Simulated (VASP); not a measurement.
# Spin-orbit splitting of the band gaps of germanium at Γ and L from the split-off energy

The optical spectrum of germanium shows a pair of features, E₁ and E₁ + Δ₁, that are used to identify the material and its alloys. The direct gap at Γ matters for detectors and light emitters. Both depend on spin-orbit coupling. If the bands are known without it, can the single number $\Delta_0$, the split-off energy at Γ, supply the rest?

The substance is crystalline germanium in the diamond structure. Energies with the superscript (0) are computed without spin-orbit coupling.

| quantity | symbol | value | unit | origin |
| --- | --- | --- | --- | --- |
| direct gap at Γ without spin-orbit coupling | $E_0^{(0)}$ | 0.9255 | eV | computed [1] |
| direct gap at L without spin-orbit coupling | $E_1^{(0)}$ | 2.374 | eV | computed [1] |
| depth of the twofold valence level at L below the top, without spin-orbit coupling | $V_L^{(0)}$ | 1.523 | eV | computed [1] |
| lowest conduction level at X above the valence top, without spin-orbit coupling | $E_X^{(0)}$ | 1.298 | eV | computed [1] |
| split-off energy at Γ | $\Delta_0$ | 0.311 | eV | computed [2] |
| measured gap of the crystal, as context (indirect gap (L6c-Gamma8v), PL peak corrected for 27 meV phonon) | $E_g^{exp}$ | 0.666 | eV | measured [3] |

[1] Computed: VASP 6.6.1, plane waves and PAW, Kohn-Sham DFT, HSE06.

[2] Computed: VASP 6.6.1, plane waves and PAW, Kohn-Sham DFT, HSE06, spin-orbit coupling.

[3] Measured: "Electronic and optical properties of Si$_{x}$Ge$_{1-x-y}$Sn$_{y}$ alloys lattice-matched to Ge" (2021, arXiv:2109.02782); 293 K; photoluminescence; Ge reference substrate; room temperature; from fit to phonon-assisted PL, corrected for phonon energy.

The measured gap is the indirect one, from the valence top at Γ to the conduction minimum at L. It is listed for context and does not enter the working.

## A student's solution (contains a mistake)

*At Γ the valence top has p character. Spin-orbit coupling raises it by one third of the split-off energy:*

$$\frac{\Delta_0}{3}=\frac{0.311\ \text{eV}}{3}=0.104\ \text{eV}$$

*The conduction levels stay where they are, so the gaps from the valence top shrink by this amount:*

$$E_0=E_0^{(0)}-\frac{\Delta_0}{3}=0.9255-0.104=0.8215\ \text{eV}$$

$$E_X=E_X^{(0)}-\frac{\Delta_0}{3}=1.298-0.104=1.194\ \text{eV}$$

*At L the upper valence level consists of the same p states of the same atoms. It therefore splits by the same energy, $\Delta_1=\Delta_0=0.311$ eV, and the two transitions lie half of this below and above 2.374 eV.*

## No p state can rise by half of Δ₀

*Comments of the tutor.* The results at Γ and X stand, though they need a reason. The splitting at L is wrong, and the solution contradicts itself. The valence top at Γ is the highest level that spin-orbit coupling can make from p states, and it rises by $\Delta_0/3$. A symmetric splitting by $\Delta_0$ would raise the upper level at L by $\Delta_0/2$, which is more than the coupling can give. The error lies in treating two degenerate p orbitals as if there were three.

## The coupling in a p shell

The starting point is the spin-orbit term for an electron with potential energy $V$:

$$H_{so}=\frac{\hbar}{4m^2c^2}\,\boldsymbol\sigma\cdot(\nabla V\times\mathbf p)$$

The gradient is large only near the nuclei, where $V$ is nearly spherical. This is the first approximation. There $\nabla V=(\mathbf r/r)\,dV/dr$ and $\mathbf r\times\mathbf p=\hbar\mathbf L$, so for p orbitals with radial function $R(r)$

$$H_{so}=\lambda\,\mathbf L\cdot\boldsymbol\sigma,\qquad \lambda=\frac{\hbar^2}{4m^2c^2}\int_0^\infty R^2\,\frac{1}{r}\frac{dV}{dr}\,r^2\,dr$$

A valence state has half its weight on each of the two equal atoms. Terms between different atoms are dropped, and the sum $\lambda/2+\lambda/2$ gives $\lambda$ again.

At Γ all three p orbitals are degenerate. With $\boldsymbol\sigma=2\mathbf S$,

$$\mathbf L\cdot\boldsymbol\sigma=j(j+1)-l(l+1)-s(s+1)$$

For $j=3/2$ this is $15/4-2-3/4=1$ (four states), and for $j=1/2$ it is $3/4-2-3/4=-2$ (two states). The levels lie at $+\lambda$ and $-2\lambda$. Their distance is $\Delta_0=3\lambda$, hence $\lambda=\Delta_0/3$.

## Why the conduction levels stay

The lowest conduction level at Γ is s-like, and $\mathbf L$ gives zero on it. The one at L is a single orbital level whose wave function can be chosen real. The operator $\mathbf L$ is imaginary and Hermitian, so its mean value there vanishes.

At X the reason is different. In the diamond structure the level is twofold in its orbital part, and symmetry keeps it fourfold when spin is included. It cannot split, and since the trace of $\boldsymbol\sigma$ over spin is zero, it cannot shift as a whole to first order.

## Two p orbitals at L

Take $z$ along [111]. The orbital $p_z$ is separated from $p_x$ and $p_y$ by energies much larger than $\Delta_0$, and only the latter two form the upper valence level. With $L_z=-i(x\,\partial_y-y\,\partial_x)$ acting on $xf(r)$ and $yf(r)$,

$$L_zp_x=i\,p_y,\qquad L_zp_y=-i\,p_x$$

The other two components lead out of the pair or give zero:

$$L_xp_x=0,\quad L_xp_y=i\,p_z,\quad L_yp_x=-i\,p_z,\quad L_yp_y=0$$

Within the pair only $\lambda L_z\sigma_z$ remains. The combinations $p_x\pm i\,p_y$ have $L_z=\pm1$, and $\sigma_z=\pm1$, so the four states form two doublets at $+\lambda$ and $-\lambda$. If $\lambda$ is the same as at Γ, which is the last approximation,

$$\Delta_1=2\lambda=\frac{2\Delta_0}{3}$$

## The working at L

The splitting is

$$\Delta_1=\frac{2\times0.311\ \text{eV}}{3}=0.207\ \text{eV}$$

The upper valence doublet is nearer to the conduction level, so it gives the lower transition:

$$E_1=E_1^{(0)}-\frac{\Delta_1}{2}=2.374-\frac{0.207}{2}=2.271\ \text{eV}$$

$$E_1+\Delta_1=E_1^{(0)}+\frac{\Delta_1}{2}=2.374+\frac{0.207}{2}=2.478\ \text{eV}$$

The depth of the upper doublet below the new valence top follows from the rise of both:

$$V_L=V_L^{(0)}+\frac{\Delta_0}{3}-\frac{\Delta_1}{2}=1.523+0.104-\frac{0.207}{2}=1.524\ \text{eV}$$

The top at Γ and the upper doublet at L rise by the same $\Delta_0/3$, so the depth is unchanged apart from rounding.

| quantity | by hand | reference | unit | hand value less reference |
| --- | --- | --- | --- | --- |
| direct gap at Γ | 0.8215 | 0.8232 (a) | eV | −0.0017 |
| gap to X | 1.194 | 1.196 (a) | eV | −0.0020 |
| splitting at L | 0.207 | 0.199 (a) | eV | +0.0080 (+4.0 %) |
| E₁ | 2.271 | 2.276 (a) | eV | −0.0050 |
| E₁ + Δ₁ | 2.478 | 2.475 (a) | eV | +0.0030 |
| depth of the valence level at L | 1.524 | 1.528 (a) | eV | −0.0040 |
| split-off energy (the computed input) | 0.311 | 0.29 (b) | eV | +0.021 (+7.2 %) |

(a) Full calculation, as in [2].

(b) Measured: "The graphene/n-Ge(110) interface: structure, doping, and electronic properties" (2018, arXiv:1801.00549); literature value for bulk Ge; literature value quoted in the paper's computational part; measurement temperature not given.

The first six references come from a calculation with the same cell and functional and with spin-orbit coupling included. The input $\Delta_0$ comes from that calculation too, so these rows test how the coupling is shared among the levels, not its strength. The strength is tested by the last row: the computed $\Delta_0$ is about 7 % above a literature value quoted without its temperature. Since $\Delta_1$ is proportional to $\Delta_0$, an excess of this size would make $\Delta_1$ too large by roughly 0.01 eV.

## What the small miss says about germanium

The gaps at Γ and to X come out 0.002 eV too small. Second-order coupling to other bands is of order $\Delta_0^2$ divided by their distance. Even for levels roughly 10 eV away this is about 0.01 eV, large enough to account for the miss.

The splitting at L is 0.008 eV too large. Half of that, 0.004 eV, explains most of the misses in the two transitions, which have opposite signs, and is also the size of the miss in the depth.

Second-order mixing with $p_z$ is an unlikely cause of the excess. It acts only on the lower doublet, with matrix element $\sqrt2\,\Delta_0/3$, and so shifts it by a few thousandths of an eV at most. The coupling also preserves parity. Of the levels it can reach, the filled one is deep and mostly s-like, while the empty one, above the gap, holds most of the $p_z$ character. The net push is therefore downward and would widen the splitting, whereas the full calculation gives a narrower one.

This leaves the assumption of equal $\lambda$. In the full calculation $\Delta_1/\Delta_0$ is about 0.64 in place of two thirds, so the effective coupling in the valence states at L is about 4 % weaker than at Γ. A plausible reason is a slightly smaller p weight close to the nuclei. In germanium the upper valence states thus keep nearly the same atomic p character from the zone centre to its boundary, and that is why one number taken at Γ serves at L.

So $\Delta_0$ does supply the rest, to within 0.01 eV of the full calculation. The rule would fail where the p orbitals across [111] mix strongly with other states, or where $\Delta_0$ is no longer small beside the distance to $p_z$. Measured E₁ features need further care: they arise from a stretch of the line Γ–L near L and are shifted by the attraction between electron and hole, so their positions are not exactly the transition energies at L.

Measured cost of this study's runs, whether or not they are used above (VASP, Ge, 2 atoms, cutoff 360 eV), all on 8 MPI ranks of Intel Xeon 6975P-C (Granite Rapids), shared host:

| run | level | k-mesh | wall time |
| --- | --- | --- | --- |
| relaxation of atoms | LDA | 6×6×6 | 1.8 s |
| SCF and bands | HSE06 | 5×5×5 | 4.8 min |
| SCF and bands | HSE06, spin-orbit | 5×5×5 | 36 min |

[Starting structures of one or more of these runs were taken from the Crystallography Open Database.]
